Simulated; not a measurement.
InBiTe3 sheet (P3m1):

```
CELL_PARAMETERS angstrom
4.36714 0.00000 0.00000
2.18357 3.78205 0.00000
0.00000 0.00000 38.21528
ATOMIC_POSITIONS crystal
Bi 0.33333 0.33333 0.24807
Te 0.00000 0.00000 0.30280
Te 0.66667 0.66667 0.20234
Te 0.33333 0.33333 0.39255
In 0.66667 0.66667 0.35424
```

Question: How large are the leading components of χ(2) far below the gap, by density functional theory with PBE, without spin-orbit coupling?

Answer: By program:

| component | unnamed code, PBE, with local fields (nm·pm/V) |
| --- | --- |
| xxy | 199.0 |
| xxz | 15.4 |
| yyy | 199.0 |
| yyz | 15.4 |

Sizes are given without sign. The space group P3m1 has no centre of inversion. A semilocal gap that is too small makes χ(2) too large.

Note: cells built here by substitution need not match a known phase.

Measured cost of the runs behind these results (PBE, InBiTe3, 5 atoms, k-mesh 7×7×1, cutoff 420 eV), all on 4 threads of AMD EPYC 7R43 (Zen 3), shared host:

| run | wall time |
| --- | --- |
| cell relaxation | 27 s |
| SCF and bands | 25 s |
| dielectric response | 21 min |

[Logs are printed without paths, hosts, clocks, repeated set-up lines and the standing remarks that a program may print on its own settings, such as how far it seeks lower states.]
